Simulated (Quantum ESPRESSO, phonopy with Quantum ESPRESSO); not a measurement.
# BAs (F-43m): thermal conductivity from displaced supercells, part 5 of 5

Wanted: κ(T) of BAs with its sensitivity to mesh, solver and scattering.

What experiment has found for this phase:
- thermal conductivity 1160 W/m/K near room temperature (given in “Boron isotope effect on the thermal conductivity of boron arsenide single crystals”, 2019, arxiv:1910.02152)
- thermal conductivity 1000 W/m/K near room temperature (given in “Thermal expansion coefficient and lattice anharmonicity of cubic boron arsenide”, 2019, arxiv:1903.01668)

Quantum ESPRESSO 7.5; DFT LDA, scalar-relativistic, plane waves, GBRV ultrasoft pseudopotentials.

So far. Step 4 (Ground state at this cell): On a basis chosen for the relaxed cell the pressure is 0.002 GPa, small enough for phonons. Step 5 (Born charges and dielectric tensor): The Born charges sum to zero within 0.0044 e; the rest is removed before use. Acoustic frequencies in this log differ from zero by the error of the sum rule, which ph.x does not impose.

**6. A displaced supercell**

One atom (for the harmonic constants) or a pair of atoms (for the cubic ones) is moved by a few hundredths of an ångström; the forces on all atoms give a column of force constants. The threshold is tight because the forces are small.

System of this step: BAs. The cell holds 54 atoms: 27 B and 27 As. Cell: a = 10.072 Å, b = 10.072 Å, c = 10.072 Å, α = 60.0°, β = 60.0°, γ = 60.0°. It derives from BAs, repeated 3×3×3.

disp-00001.in

```
 &control
    calculation='scf',
    prefix='x',
    outdir='./tmp',
    pseudo_dir='./pseudo',
    tprnfor=.true.,
    disk_io='none',
 /
 &system
    ibrav=0,
    nat=54,
    ntyp=2,
    ecutwfc=40.0,
    ecutrho=240.0,
    occupations='fixed',
    nbnd=110,
 /
 &electrons
    conv_thr=1.0d-11,
    mixing_beta=0.7,
    electron_maxstep=100,
 /
ATOMIC_SPECIES
 B      10.8100  B.upf
 As     74.9216  As.upf
CELL_PARAMETERS angstrom
     0.000000000    7.122000000    7.122000000
     7.122000000    0.000000000    7.122000000
     7.122000000    7.122000000    0.000000000
ATOMIC_POSITIONS crystal
 B      0.001985697   0.000000000   0.000000000
 B      0.333333333   0.000000000   0.000000000
 B      0.666666667   0.000000000   0.000000000
 B      0.000000000   0.333333333   0.000000000
 B      0.333333333   0.333333333   0.000000000
 B      0.666666667   0.333333333   0.000000000
 B      0.000000000   0.666666667   0.000000000
 B      0.333333333   0.666666667   0.000000000
 B      0.666666667   0.666666667   0.000000000
 B      0.000000000   0.000000000   0.333333333
 B      0.333333333   0.000000000   0.333333333
 B      0.666666667   0.000000000   0.333333333
 B      0.000000000   0.333333333   0.333333333
 B      0.333333333   0.333333333   0.333333333
 B      0.666666667   0.333333333   0.333333333
 B      0.000000000   0.666666667   0.333333333
 B      0.333333333   0.666666667   0.333333333
 B      0.666666667   0.666666667   0.333333333
 B      0.000000000   0.000000000   0.666666667
 B      0.333333333   0.000000000   0.666666667
 B      0.666666667   0.000000000   0.666666667
 B      0.000000000   0.333333333   0.666666667
 B      0.333333333   0.333333333   0.666666667
 B      0.666666667   0.333333333   0.666666667
 B      0.000000000   0.666666667   0.666666667
 B      0.333333333   0.666666667   0.666666667
 B      0.666666667   0.666666667   0.666666667
 As     0.083333333   0.083333333   0.083333333
 As     0.416666667   0.083333333   0.083333333
 As     0.750000000   0.083333333   0.083333333
 As     0.083333333   0.416666667   0.083333333
 As     0.416666667   0.416666667   0.083333333
 As     0.750000000   0.416666667   0.083333333
 As     0.083333333   0.750000000   0.083333333
 As     0.416666667   0.750000000   0.083333333
 As     0.750000000   0.750000000   0.083333333
 As     0.083333333   0.083333333   0.416666667
 As     0.416666667   0.083333333   0.416666667
 As     0.750000000   0.083333333   0.416666667
 As     0.083333333   0.416666667   0.416666667
 As     0.416666667   0.416666667   0.416666667
 As     0.750000000   0.416666667   0.416666667
 As     0.083333333   0.750000000   0.416666667
 As     0.416666667   0.750000000   0.416666667
 As     0.750000000   0.750000000   0.416666667
 As     0.083333333   0.083333333   0.750000000
 As     0.416666667   0.083333333   0.750000000
 As     0.750000000   0.083333333   0.750000000
 As     0.083333333   0.416666667   0.750000000
 As     0.416666667   0.416666667   0.750000000
 As     0.750000000   0.416666667   0.750000000
 As     0.083333333   0.750000000   0.750000000
 As     0.416666667   0.750000000   0.750000000
 As     0.750000000   0.750000000   0.750000000
K_POINTS automatic
 3 3 3 0 0 0
```

Run with:

```console
$ OMP_NUM_THREADS=1 mpirun -n 4 pw.x -nk 4 -in disp-00001.in > disp-00001.out
```

The log of the run:

```text
[banner, memory and clock lines left out]
Program PWSCF v.7.5

     Message from routine setup:
     using ibrav=0 with symmetry is DISCOURAGED, use correct ibrav instead

     G-vector sticks info

     bravais-lattice index     =            0
     lattice parameter (alat)  =      19.0334  a.u.
     unit-cell volume          =    4875.6498 (a.u.)^3
     number of atoms/cell      =           54
     number of atomic types    =            2
     number of electrons       =       216.00
     number of Kohn-Sham states=          110
     kinetic-energy cutoff     =      40.0000  Ry
     charge density cutoff     =     240.0000  Ry
     scf convergence threshold =      1.0E-11
     mixing beta               =       0.7000
     number of iterations used =            8  plain     mixing
     Exchange-correlation= SLA  PZ   NOGX NOGC
                           (   1   1   0   0   0   0   0)

     celldm(1)=  19.033376  celldm(2)=   0.000000  celldm(3)=   0.000000
     celldm(4)=   0.000000  celldm(5)=   0.000000  celldm(6)=   0.000000

     crystal axes: (cart. coord. in units of alat)
               a(1) = (   0.000000   0.707107   0.707107 )
               a(2) = (   0.707107   0.000000   0.707107 )
               a(3) = (   0.707107   0.707107   0.000000 )

     reciprocal axes: (cart. coord. in units 2 pi/alat)
               b(1) = ( -0.707107  0.707107  0.707107 )
               b(2) = (  0.707107 -0.707107  0.707107 )
               b(3) = (  0.707107  0.707107 -0.707107 )

     PseudoPot. # 1 for B  read from file:
     ./pseudo/B.upf
     Pseudo is Ultrasoft + core correction, Zval =  3.0
     Using radial grid of  781 points,  4 beta functions with:
                l(1) =   0
                l(2) =   0
                l(3) =   1
                l(4) =   1
     Q(r) pseudized with  8 coefficients,  rinner =    1.100   1.100   1.100

     PseudoPot. # 2 for As read from file:
     ./pseudo/As.upf
     Pseudo is Ultrasoft + core correction, Zval =  5.0
     Using radial grid of  875 points,  6 beta functions with:
                l(1) =   0
                l(2) =   0
                l(3) =   1
                l(4) =   1
                l(5) =   2
                l(6) =   2
     Q(r) pseudized with  8 coefficients,  rinner =    1.300   1.300   1.300
                                                       1.300   1.300

     atomic species   valence    mass     pseudopotential
     B                 3.00    10.81000     B ( 1.00)
     As                5.00    74.92160     As( 1.00)

      2 Sym. Ops. (no inversion) found

   Cartesian axes

     site n.     atom                  positions (alat units)
         1        B      tau(   1) = (   0.0000000   0.0014041   0.0014041  )
         2        B      tau(   2) = (   0.0000000   0.2357023   0.2357023  )
         3        B      tau(   3) = (   0.0000000   0.4714045   0.4714045  )
         4        B      tau(   4) = (   0.2357023   0.0000000   0.2357023  )
         5        B      tau(   5) = (   0.2357023   0.2357023   0.4714045  )
         6        B      tau(   6) = (   0.2357023   0.4714045   0.7071068  )
         7        B      tau(   7) = (   0.4714045   0.0000000   0.4714045  )
         8        B      tau(   8) = (   0.4714045   0.2357023   0.7071068  )
         9        B      tau(   9) = (   0.4714045   0.4714045   0.9428090  )
        10        B      tau(  10) = (   0.2357023   0.2357023   0.0000000  )
[...]
23        B      tau(  23) = (   0.7071068   0.7071068   0.4714045  )
        24        B      tau(  24) = (   0.7071068   0.9428090   0.7071068  )
        25        B      tau(  25) = (   0.9428090   0.4714045   0.4714045  )
        26        B      tau(  26) = (   0.9428090   0.7071068   0.7071068  )
        27        B      tau(  27) = (   0.9428090   0.9428090   0.9428090  )
        28        As     tau(  28) = (   0.1178511   0.1178511   0.1178511  )
        29        As     tau(  29) = (   0.1178511   0.3535534   0.3535534  )
        30        As     tau(  30) = (   0.1178511   0.5892557   0.5892557  )
        31        As     tau(  31) = (   0.3535534   0.1178511   0.3535534  )
        32        As     tau(  32) = (   0.3535534   0.3535534   0.5892557  )
        33        As     tau(  33) = (   0.3535534   0.5892557   0.8249579  )
        34        As     tau(  34) = (   0.5892557   0.1178511   0.5892557  )
        35        As     tau(  35) = (   0.5892557   0.3535534   0.8249579  )
        36        As     tau(  36) = (   0.5892557   0.5892557   1.0606602  )
        37        As     tau(  37) = (   0.3535534   0.3535534   0.1178511  )
[...]
50        As     tau(  50) = (   0.8249579   0.8249579   0.5892557  )
        51        As     tau(  51) = (   0.8249579   1.0606602   0.8249579  )
        52        As     tau(  52) = (   1.0606602   0.5892557   0.5892557  )
        53        As     tau(  53) = (   1.0606602   0.8249579   0.8249579  )
        54        As     tau(  54) = (   1.0606602   1.0606602   1.0606602  )

     number of k points=    10
                       cart. coord. in units 2pi/alat
        k(    1) = (   0.0000000   0.0000000   0.0000000), wk =   0.0740741
        k(    2) = (   0.2357023   0.2357023  -0.2357023), wk =   0.2962963
[...]
Davidson diagonalization with overlap
     ethr =  4.88E-10,  avg # of iterations =  5.2

     total energy              =   -1247.19027323 Ry
     estimated scf accuracy    <       0.00000919 Ry

     iteration # 11     ecut=    40.00 Ry     beta= 0.70
     Davidson diagonalization with overlap
     ethr =  4.88E-10,  avg # of iterations =  5.1

     total energy              =   -1247.19027469 Ry
     estimated scf accuracy    <       0.00000015 Ry

     iteration # 12     ecut=    40.00 Ry     beta= 0.70
     Davidson diagonalization with overlap
     ethr =  6.88E-11,  avg # of iterations =  4.0

     total energy              =   -1247.19027467 Ry
     estimated scf accuracy    <       0.00000010 Ry

     iteration # 13     ecut=    40.00 Ry     beta= 0.70
     Davidson diagonalization with overlap
     ethr =  4.64E-11,  avg # of iterations =  3.3

     total energy              =   -1247.19027469 Ry
     estimated scf accuracy    <          3.4E-09 Ry

     iteration # 14     ecut=    40.00 Ry     beta= 0.70
     Davidson diagonalization with overlap
     ethr =  1.55E-12,  avg # of iterations =  6.3

     total energy              =   -1247.19027470 Ry
     estimated scf accuracy    <          3.0E-09 Ry

     iteration # 15     ecut=    40.00 Ry     beta= 0.70
     Davidson diagonalization with overlap
     ethr =  1.40E-12,  avg # of iterations =  2.0

     total energy              =   -1247.19027470 Ry
     estimated scf accuracy    <          5.6E-10 Ry

     iteration # 16     ecut=    40.00 Ry     beta= 0.70
     Davidson diagonalization with overlap
     ethr =  2.58E-13,  avg # of iterations =  3.9

     total energy              =   -1247.19027470 Ry
     estimated scf accuracy    <          4.3E-11 Ry

     iteration # 17     ecut=    40.00 Ry     beta= 0.70
     Davidson diagonalization with overlap
     ethr =  1.00E-13,  avg # of iterations =  3.8

     End of self-consistent calculation

          k = 0.0000 0.0000 0.0000 ( 20827 PWs)   bands (ev):

    -6.9463  -5.2108  -5.2046  -5.2039  -5.2039  -5.2039  -5.2039  -5.2032
    -5.1972  -4.5845  -4.5792  -4.5792  -4.5792  -4.5792  -4.5740  -3.0947
    -3.0840  -3.0835  -3.0829  -3.0828  -3.0825  -3.0825  -3.0822  -3.0821
    -3.0816  -3.0810  -3.0706   0.7435   0.7503   0.7510   0.7514   0.7518
     0.7525   0.7525   0.7533   0.7536   0.7541   0.7547   0.7614   1.7962
     1.7995   1.8023   1.8024   1.8024   1.8024   1.8051   1.8083   2.3930
     2.3939   2.3977   2.3985   2.3989   2.3993   2.3993   2.3997   2.4002
     2.4009   2.4046   2.4055   2.6749   2.6790   2.6799   2.6800   2.6808
     2.6852   5.0914   5.0984   5.0992   5.0997   5.1000   5.1000   5.1000
     5.1000   5.1003   5.1008   5.1015   5.1082   5.5065   5.5107   5.5141
[...]
7.1010   8.6107   8.6160   8.6214   9.8234   9.8277

          k = 0.2357 0.2357-0.2357 ( 20866 PWs)   bands (ev):

[...]
7.5967   7.6037   8.2448   8.2525  10.2079  10.2161

          k = 0.4714 0.0000-0.0000 ( 20831 PWs)   bands (ev):

[...]
7.6352   7.6376   7.6379   7.6400   9.7627  10.3554

          k =-0.0000-0.4714 0.4714 ( 20809 PWs)   bands (ev):

[...]
7.0081   7.2714   7.2716   8.2382  10.0960  11.0981

          k =-0.2357 0.2357 0.2357 ( 20866 PWs)   bands (ev):

[...]
7.5970   7.6011   8.2445   8.2489  10.2092  10.2131

          k = 0.2357 0.2357 0.2357 ( 20866 PWs)   bands (ev):

[...]
7.5993   7.6034   8.2482   8.2528  10.2107  10.2136

          k = 0.0000 0.4714-0.0000 ( 20831 PWs)   bands (ev):

[...]
7.6326   7.6372   7.6379   7.6448   9.7627  10.3554

          k = 0.0000-0.4714-0.4714 ( 20809 PWs)   bands (ev):

[...]
7.0082   7.2674   7.2756   8.2381  10.0962  11.0686

          k =-0.4714 0.0000-0.4714 ( 20809 PWs)   bands (ev):

[...]
7.0107   7.2676   7.2725   8.2415  10.0978  11.0961

          k = 0.4714 0.0000-0.4714 ( 20809 PWs)   bands (ev):

[...]
4.0989   4.3767   4.3792   4.3807   4.3835   4.5123   4.5151   4.5660
     4.5668   4.5676   4.5751   4.5909   4.7449   4.7459   4.7474   4.7493
     5.1634   5.1677   5.2958   5.2969   5.5169   5.5212   5.6126   5.6148
     5.7964   5.8016   5.8032   5.8043   5.8113   6.2879   6.2918   6.2931
     6.2951   6.4995   6.5043   6.6770   6.9156   6.9220   6.9413   6.9474
     7.0060   7.2703   7.2754   8.2348  10.0946  11.0739

     highest occupied, lowest unoccupied level (ev):     8.6214    9.7627

!    total energy              =   -1247.19027470 Ry
     estimated scf accuracy    <          9.0E-12 Ry

     The total energy is the sum of the following terms:
     one-electron contribution =     183.52465807 Ry
     hartree contribution      =      33.23306324 Ry
     xc contribution           =    -922.45922502 Ry
     ewald contribution        =    -541.48877099 Ry

     convergence has been achieved in  17 iterations

     Forces acting on atoms (cartesian axes, Ry/au):

     atom    1 type  1   force =    -0.00036129   -0.00950973   -0.00950973
     atom    2 type  1   force =     0.00022617    0.00031385    0.00031385
     atom    3 type  1   force =    -0.00022233    0.00029884    0.00029884
     atom    4 type  1   force =     0.00004978   -0.00022138    0.00003536
     atom    5 type  1   force =    -0.00000019    0.00003093    0.00003064
     atom    6 type  1   force =    -0.00004798    0.00003088   -0.00022126
     atom    7 type  1   force =     0.00027126   -0.00044756    0.00025708
     atom    8 type  1   force =    -0.00027513    0.00025772   -0.00044388
     atom    9 type  1   force =    -0.00000025    0.00003079    0.00003079
     atom   10 type  1   force =     0.00004978    0.00003536   -0.00022138
[...]
atom   50 type  2   force =     0.00000010   -0.00001347   -0.00001389
     atom   51 type  2   force =     0.00006204    0.00002089   -0.00001607
     atom   52 type  2   force =    -0.00008300   -0.00001356   -0.00001356
     atom   53 type  2   force =     0.00008185   -0.00001334   -0.00001334
     atom   54 type  2   force =     0.00000004   -0.00002396   -0.00002396

     Total force =     0.015893     Total SCF correction =     0.000002
     Message from routine punch:
     Nothing written, as per user request (disk_io='none')
```

The job ended after 16 min (4 MPI ranks of Arm Neoverse V2, shared host).

This step gave:

```
gap on the k-mesh : 1.141 eV
```

At this level the gap is 1.14 eV on the k-mesh of the self-consistent run, which can miss the band edges.

**7. Harmonic phonons by phonopy**

This step: DFT LDA, scalar-relativistic, plane waves, GBRV ultrasoft pseudopotentials (phonopy with Quantum ESPRESSO 4.10.0 / 7.5).

Wall time 17 min (8 threads).

This step gave:

- point group: -43m
- highest frequency: 736.9 cm⁻¹
- Debye temperature from the second moment: 936 K
- lowest frequency on the path: 0 cm⁻¹
- zero-point energy: 0.1648 eV/cell
- Γ frequencies: 0, 0, 0, 702.1, 702.1, 702.1 cm⁻¹ (negative: imaginary)

Phonopy, LO-TO term from ph.x's tensors. The phonon branches at the labelled points (cm⁻¹):

| point | branch 1 | branch 2 | branch 3 | branch 4 | branch 5 | branch 6 |
| --- | --- | --- | --- | --- | --- | --- |
| Γ | 0 | 0 | 0 | 702 | 702 | 706 |
| halfway | 150 | 150 | 232 | 670 | 670 | 725 |
| X | 189 | 189 | 319 | 629 | 629 | 737 |
| halfway | 188 | 208 | 312 | 629 | 632 | 733 |
| U | 186 | 244 | 290 | 632 | 642 | 723 |
| jump to K | 186 | 244 | 290 | 632 | 642 | 723 |
| halfway | 132 | 171 | 237 | 676 | 682 | 711 |
| Γ | 0 | 0 | 0 | 702 | 702 | 706 |
| halfway | 110 | 110 | 225 | 688 | 688 | 710 |
| L | 138 | 138 | 311 | 674 | 674 | 710 |
| halfway | 174 | 215 | 293 | 649 | 661 | 714 |
| W | 214 | 250 | 274 | 628 | 646 | 718 |
| halfway | 202 | 212 | 304 | 628 | 636 | 729 |
| X | 189 | 189 | 319 | 629 | 629 | 737 |

The phonon branches as a text plot (rows in cm⁻¹):

```
    722 | ****************************  *************************
    691 |*****                  ****************
    660 |     ****         *****                ************
    629 |         **********                           **********
    599 |
    568 |
    537 |
    507 |
    476 |
    445 |
    415 |
    384 |
    353 |
    322 |          ******                        ***          ***
    292 |         *      **                    **   *****  ***
    261 |       **         *****             **         ***
    230 |     **        *** **  *           *          *   **
    200 |    *     ********   ** **                  ************
    169 |       ***        ******          *        ***
    138 |  ** **                *****    **  ********
    107 |    *                   **         *
     77 | ***                      ***  ****
     46 | *                          *  *
     15 |*                            **
         Γ           X  U|K            Γ         L        W     X
```

The modes has structure finer than the step of the table below, so its rows give means over 25 cm⁻¹, whole bins alone (the curve runs from -10 to 769 cm⁻¹). Peaks (cm⁻¹: height): As 186.0: 0.0236, 283.9: 0.0227, 671.0: 0.00309; B 661.2: 0.0346, 715.1: 0.0467.

Phonopy on the run's constants, 21x21x21 mesh, Gaussian sigma 5.6 cm⁻¹. Table of modes by wavenumber; means over each step; values in 1/cm⁻¹/cell:

| wavenumber (cm⁻¹) | As | B |
| --- | --- | --- |
| 25 | 1.2e-4 | 1.7e-5 |
| 50 | 5.2e-4 | 7.2e-5 |
| 75 | 0.00127 | 1.7e-4 |
| 100 | 0.00274 | 3.5e-4 |
| 125 | 0.00668 | 7.8e-4 |
| 150 | 0.0143 | 0.00151 |
| 175 | 0.0202 | 0.00182 |
| 200 | 0.0171 | 0.00127 |
| 225 | 0.0107 | 6.6e-4 |
| 250 | 0.00871 | 4.5e-4 |
| 275 | 0.0160 | 3.3e-4 |
| 300 | 0.0131 | 1.5e-4 |
| 325 | 9.1e-4 | 4.9e-6 |
| 350 | 6.0e-8 | 0 |
| 375 | 0 | 0 |
| 400 | 0 | 0 |
| 425 | 0 | 0 |
| 450 | 0 | 0 |
| 475 | 0 | 0 |
| 500 | 0 | 0 |
| 525 | 0 | 0 |
| 550 | 0 | 0 |
| 575 | 0 | 0 |
| 600 | 2.4e-7 | 8.9e-6 |
| 625 | 6.2e-4 | 0.0104 |
| 650 | 0.00202 | 0.0321 |
| 675 | 0.00261 | 0.0265 |
| 700 | 0.00123 | 0.0163 |
| 725 | 0.00109 | 0.0263 |
| 750 | 1.4e-5 | 8.8e-4 |

Harmonic. Thermo, by row:

| T (K) | F_vib (meV/atom) | S (J/mol-atom/K) | C_V (J/mol-atom/K) |
| --- | --- | --- | --- |
| 0 | 82.41 | 0 | 0 |
| 50 | 82.34 | 0.561 | 1.789 |
| 100 | 81.4 | 3.291 | 6.447 |
| 150 | 78.85 | 6.568 | 9.798 |
| 200 | 74.61 | 9.78 | 12.61 |
| 250 | 68.74 | 12.86 | 15.01 |
| 300 | 61.31 | 15.78 | 16.95 |
| 350 | 52.42 | 18.51 | 18.46 |
| 400 | 42.16 | 21.05 | 19.63 |
| 450 | 30.63 | 23.42 | 20.53 |
| 500 | 17.92 | 25.62 | 21.24 |
| 550 | 4.1 | 27.67 | 21.8 |
| 600 | -10.74 | 29.59 | 22.24 |
| 650 | -26.54 | 31.38 | 22.6 |
| 700 | -43.25 | 33.07 | 22.9 |
| 750 | -60.8 | 34.66 | 23.14 |
| 800 | -79.15 | 36.16 | 23.34 |
| 850 | -98.26 | 37.58 | 23.52 |
| 900 | -118.1 | 38.93 | 23.66 |
| 950 | -138.6 | 40.21 | 23.79 |
| 1000 | -159.8 | 41.43 | 23.89 |

No LO-TO term. The modes at Γ (shares of kinetic energy by element, %):

| mode | frequency (cm⁻¹) | symmetry | B % | As % |
| --- | --- | --- | --- | --- |
| 1 | 0.0 | T2 | 13 | 87 |
| 2 | 0.0 | T2 | 13 | 87 |
| 3 | 0.0 | T2 | 13 | 87 |
| 4 | 702.1 | T2 | 87 | 13 |
| 5 | 702.1 | T2 | 87 | 13 |
| 6 | 702.1 | T2 | 87 | 13 |

Displacements in mode 6 (702.1 cm⁻¹), the largest set to 1:
```
B1   1.00  0.00  0.00
As2 -0.14  0.00  0.00
```

No mode is imaginary beyond numerical noise along the path.

The time given is that of the 2 pw.x runs on displaced cells behind this step.

**8. Outcome**

| Item | Value |
| --- | --- |
| κ at 300 K | not obtained |

What this shows: The third-order batch did not finish on sound settings.

[Logs are printed without paths, hosts, clocks, repeated set-up lines and the standing remarks that a program may print on its own settings, such as how far it seeks lower states.]

[Hosts, paths, dates, database ids (printed as entryN), source tags and the programs' standing remarks are cut or masked in the printed files.]

[A step with changed settings may run another functional than the one named; its input shows which.]

[Of the runs on displaced cells, only some may be shown.]
